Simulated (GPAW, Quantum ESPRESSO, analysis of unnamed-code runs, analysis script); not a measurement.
## AlH3 (R-3c):V_H, transition levels from a 64-atom cell (Quantum ESPRESSO)

Aim: transition levels and formation energies of V_H in AlH3 (R-3c), from a cell of 64 host atoms with 1 H taken out.

Main program and level: Quantum ESPRESSO 7.5; Quantum ESPRESSO plane-wave DFT, PBEsol, GBRV 1.5 PBEsol potentials.

## 1. Set-up

The cell holds 63 atoms: 16 Al and 47 H. Cell: a = 9.315 Å, b = 9.315 Å, c = 9.315 Å, α = 55.6°, β = 55.6°, γ = 55.6°. It derives from AlH3 (space group R-3c). Nearest the centre at fractional (0.375, 0.549, 0.701): Al57 at 1.72 Å, Al25 at 1.72 Å, H30 at 2.42 Å, H23 at 2.42 Å, H13 at 2.42 Å, H28 at 2.42 Å, H55 at 2.46 Å, H31 at 2.46 Å.

Coordinates:

```xyz
63
Lattice="4.3441 2.5081 7.8486 -4.3441 2.5081 7.8486 0.0000 -5.0161 7.8486" Properties=species:S:1:pos:R:3 pbc="T T T"
Al    0.0000    0.0000    5.8865
Al    0.0000    0.0000    0.0000
H    -0.7544    1.2013    4.9054
H     1.4176    0.0527    4.9054
H     0.6631    1.2540    6.8675
H    -1.4176   -0.0527    6.8675
H     0.7544   -1.2013    6.8675
H    -0.6631   -1.2540    4.9054
Al    0.0000   -2.5081    9.8108
Al    0.0000   -2.5081    3.9243
H    -0.7544   -1.3067    8.8297
H     1.4176   -2.4553    8.8297
H     0.6631   -1.2540   10.7918
H    -1.4176   -2.5608   10.7918
H     0.7544   -3.7094   10.7918
H    -0.6631   -3.7621    8.8297
Al   -2.1720    1.2540    9.8108
Al   -2.1720    1.2540    3.9243
H    -2.9265    2.4553    8.8297
H    -0.7544    1.3067    8.8297
H    -1.5089    2.5081   10.7918
H    -3.5896    1.2013   10.7918
H    -1.4176    0.0527   10.7918
H    -2.8352    0.0000    8.8297
Al   -2.1720   -1.2540   13.7351
Al   -2.1720   -1.2540    7.8486
H    -2.9265   -0.0527   12.7540
H    -1.5089    0.0000   14.7161
H    -3.5896   -1.3067   14.7161
H    -1.4176   -2.4553   14.7161
H    -2.8352   -2.5081   12.7540
Al    2.1720    1.2540    9.8108
Al    2.1720    1.2540    3.9243
H     1.4176    2.4553    8.8297
H     3.5896    1.3067    8.8297
H     2.8352    2.5081   10.7918
H     0.7544    1.2013   10.7918
H     2.9265    0.0527   10.7918
H     1.5089    0.0000    8.8297
Al    2.1720   -1.2540   13.7351
Al    2.1720   -1.2540    7.8486
H     1.4176   -0.0527   12.7540
H     3.5896   -1.2013   12.7540
H     2.8352    0.0000   14.7161
H     0.7544   -1.3067   14.7161
H     2.9265   -2.4553   14.7161
H     1.5089   -2.5081   12.7540
Al    0.0000    2.5081   13.7351
Al    0.0000    2.5081    7.8486
H    -0.7544    3.7094   12.7540
H     1.4176    2.5608   12.7540
H     0.6631    3.7621   14.7161
H    -1.4176    2.4553   14.7161
H     0.7544    1.3067   14.7161
H    -0.6631    1.2540   12.7540
Al    0.0000    0.0000   17.6594
Al    0.0000    0.0000   11.7729
H    -0.7544    1.2013   16.6783
H     1.4176    0.0527   16.6783
H     0.6631    1.2540   18.6404
H    -1.4176   -0.0527   18.6404
H     0.7544   -1.2013   18.6404
H    -0.6631   -1.2540   16.6783
```

The host's dielectric constants go in as inputs: (5.00, 5.00, 5.21) along x, y and z for the electrons alone, (11.75, 11.75, 14.61) along x, y and z with the ions, from a response run on this crystal (DFPT, PBEsol, ph.x of Quantum ESPRESSO) at that run's own cell.

The cell's shortest repeat is 8.7 Å.

## 2. Quantum ESPRESSO: the charge states

Each charge needs its own total energy at its own relaxed structure. The first state starts from small random displacements of the atoms near the defect, and the others from the structure of a charge already relaxed. A uniform background keeps charged cells neutral.

Method: Quantum ESPRESSO plane-wave DFT, PBEsol, GBRV 1.5 PBEsol potentials. One state in full; the table below says how the others differ.

Contents of pw.in:

```
&CONTROL
  calculation = 'relax'
  prefix = 'pwscf'
  outdir = './tmp'
  pseudo_dir = './pseudo'
  tprnfor = .true.
  disk_io = 'low'
  nstep = 70
  forc_conv_thr = 0.00078
  etot_conv_thr = 0.0001
/
&SYSTEM
  ibrav = 0
  nat = 63
  ntyp = 2
  ecutwfc = 40
  ecutrho = 324
  nbnd = 52
  occupations = 'fixed'
  tot_charge = -1
  nosym = .true.
/
&ELECTRONS
  conv_thr = 6d-08
  electron_maxstep = 100
  mixing_beta = 0.5
/
&IONS
  ion_dynamics = 'bfgs'
/
ATOMIC_SPECIES
Al    26.9815 al_pbesol_v1.uspp.F.UPF
H      1.0080 h_pbesol_v1.4.uspp.F.UPF
CELL_PARAMETERS angstrom
   4.3440843242    2.5080583060    7.8486105122
  -4.3440843242    2.5080583060    7.8486105122
   0.0000000000   -5.0161164122    7.8486105112
ATOMIC_POSITIONS crystal
Al     0.2500000000    0.2500000000    0.2500000000
Al     0.0000000000    0.0000000000    0.0000000000
[... 10 atom lines left out ...]
H      0.4495473038    0.2947535082    0.6317938522
H      0.1301057926    0.4462630393    0.8011619514
[... 8 atom lines left out ...]
H      0.2962251783    0.6268429289    0.4467049936
[... 1 atom line left out ...]
Al     0.2517902265    0.7431541847    0.7519893138
[... 1 atom line left out ...]
H      0.1946442406    0.8763170309    0.5529490678
H      0.4548980598    0.7964713543    0.6196763800
[... 1 atom line left out ...]
H      0.2978479665    0.6201666947    0.9512854345
H      0.0444613025    0.7058849205    0.8782739470
[... 10 atom lines left out ...]
H      0.6973838346    0.3786312522    0.5448130526
[... 2 atom lines left out ...]
H      0.6271723075    0.4447938335    0.7992618933
[... 9 atom lines left out ...]
H      0.5537444965    0.6985250310    0.3701206330
[... 1 atom line left out ...]
Al     0.5036955273    0.5027329869    0.4932910027
[... 5 atom lines left out ...]
H      0.5486721696    0.7013278304    0.8750000000
K_POINTS crystal
1
0.25 0.25 0.25 1.0
```

Contents of pp_potential.in:

```
&INPUTPP
  prefix = 'pwscf'
  outdir = './tmp'
  filplot = 'potential.dat'
  plot_num = 11
/
&PLOT
  nfile = 1
  filepp(1) = 'potential.dat'
  iflag = 3
  output_format = 6
  fileout = 'potential.cube'
/
```

Launch:

```
$ OMP_NUM_THREADS=1 mpirun -n 8 pw.x -in pw.in > pw.out
$ OMP_NUM_THREADS=1 mpirun -n 8 pp.x -in pp_potential.in > pp_potential.out
```

Output:

```text
[shortened: banners, details of potentials and solvers, and blank lines are left out]
     bravais-lattice index     =            0
     lattice parameter (alat)  =      17.6021  a.u.
     unit-cell volume          =    3462.3941 (a.u.)^3
     number of atoms/cell      =           63
     number of atomic types    =            2
     number of electrons       =        96.00
     number of Kohn-Sham states=           52
     kinetic-energy cutoff     =      40.0000  Ry
     charge density cutoff     =     324.0000  Ry
     scf convergence threshold =      6.0E-08
     mixing beta               =       0.5000
     number of iterations used =            8  plain     mixing
     energy convergence thresh.=      1.0E-04
     force convergence thresh. =      7.8E-04
     Exchange-correlation= SLA  PW   PSX  PSC
                           (   1   4  10   8   0   0   0)
     nstep                     =           70
     crystal axes: (cart. coord. in units of alat)
               a(1) = (   0.466373   0.269260   0.842612 )
               a(2) = (  -0.466373   0.269260   0.842612 )
               a(3) = (   0.000000  -0.538521   0.842612 )
     PseudoPot. # 1 for Al read from file:
     al_pbesol_v1.uspp.F.UPF
     Pseudo is Ultrasoft + core correction, Zval =  3.0
[...]
PseudoPot. # 2 for H  read from file:
     h_pbesol_v1.4.uspp.F.UPF
     Pseudo is Ultrasoft, Zval =  1.0
     atomic species   valence    mass     pseudopotential
     Al                3.00    26.98150     Al( 1.00)
     H                 1.00     1.00800     H ( 1.00)
     No symmetry found
     site n.     atom                  positions (alat units)
[...]
k = 0.0000-0.0000 0.2967 ( 14823 PWs)   bands (ev):
    -7.4520  -6.3596  -5.3330  -5.3243  -5.2920  -5.1293  -5.0992  -4.9750
[...]
highest occupied, lowest unoccupied level (ev):     4.1553    4.5068
!    total energy              =    -160.15673182 Ry
     estimated scf accuracy    <       0.00000001 Ry
[...]
convergence has been achieved in  10 iterations
     Forces acting on atoms (cartesian axes, Ry/au):
     atom    1 type  1   force =     0.00018034    0.00330341   -0.00213340
[...]
Total force =     0.120673     Total SCF correction =     0.000071
[...]
number of scf cycles    =   1
     number of bfgs steps    =   0
     energy             new  =    -160.1567318185 Ry
     new trust radius        =       0.0597385851 bohr
[...]
ATOMIC_POSITIONS (crystal)
Al               0.2500792023        0.2500572336        0.2497197236
[...]
Self-consistent Calculation
[...]
k = 0.0000-0.0000 0.2967 ( 14823 PWs)   bands (ev):
    -7.4062  -6.3202  -5.2796  -5.2467  -5.2105  -5.0905  -5.0547  -4.9134
[...]
highest occupied, lowest unoccupied level (ev):     3.1557    4.4744
!    total energy              =    -160.21646830 Ry
[...]
convergence has been achieved in   6 iterations
     Forces acting on atoms (cartesian axes, Ry/au):
     atom    1 type  1   force =     0.00012262   -0.00001380    0.00008109
[...]
Total force =     0.003454     Total SCF correction =     0.000009
[...]
bfgs converged in  24 scf cycles and  23 bfgs steps
[...]
End of BFGS Geometry Optimization
     Final energy             =    -160.2164683043 Ry
[...]
ATOMIC_POSITIONS (crystal)
Al               0.2498083459        0.2500811450        0.2491719666
[...]
JOB DONE.
```

It took 98 s on 8 MPI ranks of Arm Neoverse V1, shared host; peak memory 1.8 GiB; 13 min of CPU time.

The runs, on 8 MPI ranks of Arm Neoverse V1, shared host:

```tsv
charge	moment held (μB)	k-points	occupations	outcome	force calls	largest force component (eV/Å)	time
−1	no spin	one point at (¼, ¼, ¼)	fixed	converged	24	0.018	98 s
−1	no spin	2×2×2 shifted by half a step	fixed	converged	1	0.090	16 s
+1	no spin	one point at (¼, ¼, ¼)	fixed	converged	31	0.018	2 min
+1	no spin	2×2×2 shifted by half a step	fixed	converged	1	0.13	15 s
0	1	one point at (¼, ¼, ¼)	fixed	converged	20	0.016	3 min
0	1	2×2×2 shifted by half a step	fixed	converged	1	0.081	39 s
```

## 3. Corrections and levels

A charged cell interacts with its periodic copies and the background. The energy of a point charge, screened by the host's static dielectric constant, removes the leading part. The potential at far atoms (Gaussian weight of 0.7 Å), less the host's and less the model's, gives a shift, which enters times the charge.

The host is the defect-free supercell at the same k-points; band edges come from the unit cell, dense mesh. Chemical potentials: Al (fcc) and H (H2 molecule), in the same program.

Quantum ESPRESSO, by state, in eV:

```tsv
charge	moment (μB)	energy over the host, electrons at the valence top	point-charge term	shift at far sites	its spread	correction
−1	0	19.043	0.206	0.067	0.091	0.139
+1	0	14.419	0.206	-0.058	0.134	0.148
0	1	16.948	0.000	0.004	0.027	0.000
```

Potentials at atomic sites for charge −1, some of the atoms:

```tsv
atom	distance from the model charge, at the starting site (Å)	potential less the host's (eV)	point-charge model (eV)
Al25	1.430	0.452	0.392
H28	2.432	0.204	0.098
H45	2.473	0.024	0.090
H3	2.612	-0.075	0.044
H29	3.288	0.712	-0.016
H54	3.498	0.004	-0.030
Al48	3.897	-0.002	-0.054
Al1	4.005	-0.114	-0.054
H44	4.282	-0.033	-0.061
H53	4.298	0.048	-0.070
H4	4.322	-0.051	-0.053
H38	4.359	0.021	-0.071
H12	4.632	0.027	-0.051
H19	4.663	-0.036	-0.070
Al2	4.747	0.036	-0.081
H8	4.949	-0.051	-0.070
```

Levels between the charges obtained, the lowest state of each, in eV from the valence top:

```tsv
level	corrected	uncorrected
(+1/0)	2.381	2.529
(0/−1)	2.234	2.095
```

Limit set by the element alone; other compounds of these elements are not counted. Chemical potentials from the elements' reference states: Al 0.00 eV, H -0.05 eV. Formation energies (Al-rich), with the Fermi level at the valence top and at the conduction bottom (gap 2.31 eV):

```tsv
charge	at valence top (eV)	at conduction bottom (eV)	correction included (eV)
+1	-1.08	1.23	0.15
0	1.30	1.30	0.00
−1	3.54	1.23	0.14
```

| Fermi level (eV) | lowest formation energy (eV) |
| --- | --- |
| 0.00 | -1.08 |
| 0.21 | -0.87 |
| 0.42 | -0.66 |
| 0.63 | -0.45 |
| 0.84 | -0.24 |
| 1.05 | -0.03 |
| 1.26 | 0.18 |
| 1.47 | 0.39 |
| 1.68 | 0.60 |
| 1.89 | 0.81 |
| 2.10 | 1.02 |
| 2.31 | 1.23 |

Limit set by the element alone; other compounds of these elements are not counted. Chemical potentials from the elements' reference states: H 0.00 eV, Al -0.16 eV. Formation energies (H-rich), with the Fermi level at the valence top and at the conduction bottom (gap 2.31 eV):

```tsv
charge	at valence top (eV)	at conduction bottom (eV)	correction included (eV)
+1	-1.02	1.28	0.15
0	1.36	1.36	0.00
−1	3.59	1.28	0.14
```

| Fermi level (eV) | lowest formation energy (eV) |
| --- | --- |
| 0.00 | -1.02 |
| 0.21 | -0.82 |
| 0.42 | -0.61 |
| 0.63 | -0.40 |
| 0.84 | -0.19 |
| 1.05 | 0.02 |
| 1.26 | 0.23 |
| 1.47 | 0.44 |
| 1.68 | 0.65 |
| 1.89 | 0.86 |
| 2.10 | 1.07 |
| 2.31 | 1.28 |

## 4. Summary of results

| Quantity | Value |
| --- | --- |
| gap of the host | 2.31 eV |
| formation energy at charge plus 1, Fermi level at the valence top, the exchanged atoms from their elements | -1.02 eV |

In words: With Quantum ESPRESSO, V_H has no stable level inside the gap between charges −1 and +1, with (+1/−1) at 2.31 (just past the conduction bottom) eV from the valence top, in a gap of 2.31 eV (charges −1 to +1 were run). The largest correction, 0.148 eV at charge +1, is 0.206 eV from the point charge and -0.058 eV from the shift. Of the steps between neighbouring charges, (+1/0) (2.38 eV) lies outside the gap. Where such a step puts a carrier into a host band, it costs more at these k-points than at the band edge (no band-filling term is applied), and its value means little; where the carrier stays bound, the too small gap or a large relaxation puts the step outside. The step into charge 0 lies higher than the step out of it, so by these energies that charge is never the lowest (negative-U order). (0/−1) stands at 2.23 eV corrected and at 2.09 eV with the shift of the neutral cell alone; the second value is within 0.25 eV of a band edge or past it. The correction assumes a bound carrier. (+1/−1) lies within 0.15 eV of a band edge, inside the error of the method. The potential shift scatters over the far sites; times the charge that is up to 0.13 eV, a measure of how far the corrections hold. At the relaxations' single k-point the defect-free supercell missed the unit cell's energy by 0.02 eV an atom, so the energies were taken again on a 2×2×2 mesh, where forces reach 0.13 eV/Å: the structures are not quite minima there. Under Al-rich conditions the lowest formation energy of the charges run is negative for Fermi levels from 0.00 to 1.08 eV. Under H-rich conditions the lowest formation energy of the charges run is negative for Fermi levels from 0.00 to 1.02 eV. The elemental reference is the H2 molecule, taken at 0 K, with no correction of the binding and no zero-point energy. Limits: periodic copies of the defect are only 8.7 Å apart; PBEsol makes the gap too small and tends to spread out bound carriers; force components of up to 0.13 eV/Å remain in a run at the final settings.

[Logs are printed without paths, hosts, clocks, repeated set-up lines and the standing remarks that a program may print on its own settings, such as how far it seeks lower states.]

[Hosts, paths, dates, database ids (printed as entryN), source tags and the programs' standing remarks are cut or masked in the printed files.]

[Where a table of states has a column of steps, it counts the stored structures, which are thinned; the runs took as many ionic steps or more.]

[For some hosts the program warned that the k-mesh of the response run may be too coarse for force constants and the static dielectric constant; such warnings are not shown here.]
